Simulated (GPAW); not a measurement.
**Cost against accuracy in the optics of GaSb**

Aim: to see which settings the spectrum of GaSb depends on, and what each costs. The cell comes from an older database entry, whose edges can differ from later determinations, mostly by under a per cent.

Program: GPAW 26.7.0. Level of theory: DFT, PBE, plane-wave PAW (GPAW data sets), scalar-relativistic, RPA, optical limit. Results are calculated unless marked as measured.

Report form: the programs' logs are mostly left out.

The database entry behind the starting cell differs from later determinations by our own check (about 0.4 % long), so it need not match the best structure at ambient conditions.

## (1) The structure

The structure is cubic, space group F-43m (No. 216). The conventional cell has a = 6.118 Å, b = 6.118 Å, c = 6.118 Å, α = 90.00°, β = 90.00°, γ = 90.00°. Nearest to Sb lie 4 Ga at 2.65 Å. Nearest to Ga lie 4 Sb at 2.65 Å. Farther neighbours are not listed.

As a file:

```cif
data_structure
_symmetry_space_group_name_H-M 'F-43m'
_symmetry_Int_Tables_number 216
_cell_length_a 6.1180
_cell_length_b 6.1180
_cell_length_c 6.1180
_cell_angle_alpha 90.000
_cell_angle_beta 90.000
_cell_angle_gamma 90.000
_cell_volume 229.00
loop_
_atom_site_label
_atom_site_type_symbol
_atom_site_symmetry_multiplicity
_atom_site_Wyckoff_symbol
_atom_site_fract_x
_atom_site_fract_y
_atom_site_fract_z
_atom_site_occupancy
Sb1 Sb 4 c 0.25000 0.25000 0.25000 1
Ga1 Ga 4 a 0.00000 0.00000 0.00000 1
```

## (2) Dielectric function, RPA

Transitions between filled and empty bands, summed over the zone, give the optical response, so mesh, band count and broadening shape it.

The induced potential is part of this response.

Contents of df.py:

```python
from gpaw.response.df import DielectricFunction

df = DielectricFunction('full.gpw', frequencies={'type': 'nonlinear', 'domega0': 0.03, 'omega2': 8},
                        ecut=50,
                        eta=0.15,
                        nbands=37,
                        rate=0.1,
                        txt='df.txt')
for direction in ['x']:
    df.get_dielectric_function(xc='RPA', direction=direction, filename=f'df_{direction}.csv')
```

Command:

```sh
$ OMP_NUM_THREADS=1 python df.py
```

Run time: 9.8 s. Hardware: 1 thread of Intel Xeon Platinum 8559C (Emerald Rapids), shared host; peak memory 0.31 GiB.

The Im ε, E ∥ x has structure finer than the step of the table below, so its rows give means over 0.5 eV, whole bins alone (the curve runs from 0.305 to 14.0 eV). Peaks (eV: height): 1.59: 24.1, 3.59: 25.8, 4.47: 14.5.

Sum at mesh points, not converged in k. Im ε, E ∥ x against photon energy; means over each step:

```
photon energy (eV)  Im ε, E ∥ x
               1.0         7.02
               1.5         17.7
               2.0         11.8
               2.5         12.4
               3.0         13.1
               3.5         21.5
               4.0         11.2
               4.5         13.3
               5.0         8.99
               5.5         5.04
               6.0         4.21
               6.5         3.51
               7.0         2.42
               7.5         2.38
               8.0         1.59
               8.5         1.72
               9.0         1.33
               9.5         1.15
              10.0        0.966
              10.5        0.741
              11.0        0.643
              11.5        0.563
              12.0        0.529
              12.5        0.504
              13.0        0.399
              13.5        0.313
```

## (3) Scissors of 0.4 eV

A scissors shift moves all empty bands up rigidly, as a cheap stand-in for the quasiparticle correction.

Edit df.py of step 2 so:

```diff
@@ -7,2 +7,3 @@
                         rate=0.1,
+                        eshift=0.4,
                         txt='df.txt')
```

Command:

```sh
$ OMP_NUM_THREADS=1 python df.py
```

Run time: 1.6 s. Hardware: 1 thread; peak memory 0.13 GiB.

The run ended with an error.

The program's message: “AssertionError: A rigid energy shift cannot be applied to the conduction bands if there is no band gap”

## (4) Scissors of 0.8 eV

The gap is opened by hand; the transitions move up and the static response falls.

Edit df.py of step 3 so:

```diff
@@ -7,3 +7,3 @@
                         rate=0.1,
-                        eshift=0.4,
+                        eshift=0.8,
                         txt='df.txt')
```

Command:

```sh
$ OMP_NUM_THREADS=1 python df.py
```

Run time: 1.7 s. Hardware: 1 thread; peak memory 0.13 GiB.

The run ended with an error.

The program's message: “AssertionError: A rigid energy shift cannot be applied to the conduction bands if there is no band gap”

## (5) Scissors of 1.2 eV

Edit df.py of step 4 so:

```diff
@@ -7,3 +7,3 @@
                         rate=0.1,
-                        eshift=0.8,
+                        eshift=1.2,
                         txt='df.txt')
```

Command:

```sh
$ OMP_NUM_THREADS=1 python df.py
```

Elapsed: 1.6 s, on 1 thread; peak memory 0.12 GiB.

The run ended with an error.

The program's message: “AssertionError: A rigid energy shift cannot be applied to the conduction bands if there is no band gap”

## (6) Scissors of 1.6 eV

Edit df.py of step 5 so:

```diff
@@ -7,3 +7,3 @@
                         rate=0.1,
-                        eshift=1.2,
+                        eshift=1.6,
                         txt='df.txt')
```

Command:

```sh
$ OMP_NUM_THREADS=1 python df.py
```

The job ended after 1.6 s (1 thread; peak memory 0.13 GiB).

The run ended with an error.

The program's message: “AssertionError: A rigid energy shift cannot be applied to the conduction bands if there is no band gap”

## (7) Scissors of 2 eV

Edit df.py of step 6 so:

```diff
@@ -7,3 +7,3 @@
                         rate=0.1,
-                        eshift=1.6,
+                        eshift=2.0,
                         txt='df.txt')
```

Command:

```sh
$ OMP_NUM_THREADS=1 python df.py
```

It took 1.5 s on 1 thread; peak memory 0.13 GiB.

The run ended with an error.

The program's message: “AssertionError: A rigid energy shift cannot be applied to the conduction bands if there is no band gap”

## (8) Outcome

The carriers' damping of 0.1 eV is typed, not computed; it shapes the response at the lowest energies. Spin-orbit coupling is left out although heavy atoms are present. GPAW's carrier term has the form −ωp²/(ω + i·rate)², which damps like twice the rate and fails at low energy, so the curves leave the lowest energies out. In the base run the sum runs over mesh points 0.18 Å⁻¹ apart with no interpolation, so peaks are partly noise of the mesh, and the Drude plasma energy, a sum over the Fermi surface, isn't converged. Besides steps told in other documents, this task had 5 steps that the program refused or didn't finish; those not told in a step above aren't shown.

[Machine, clock and banner lines and Python warnings are left out of the logs.]

[Logs are printed without paths, hosts, clocks, repeated set-up lines and the standing remarks that a program may print on its own settings, such as how far it seeks lower states.]

[Hosts, paths, dates, database ids (printed as entryN), source tags and the programs' standing remarks are cut or masked in the printed files.]
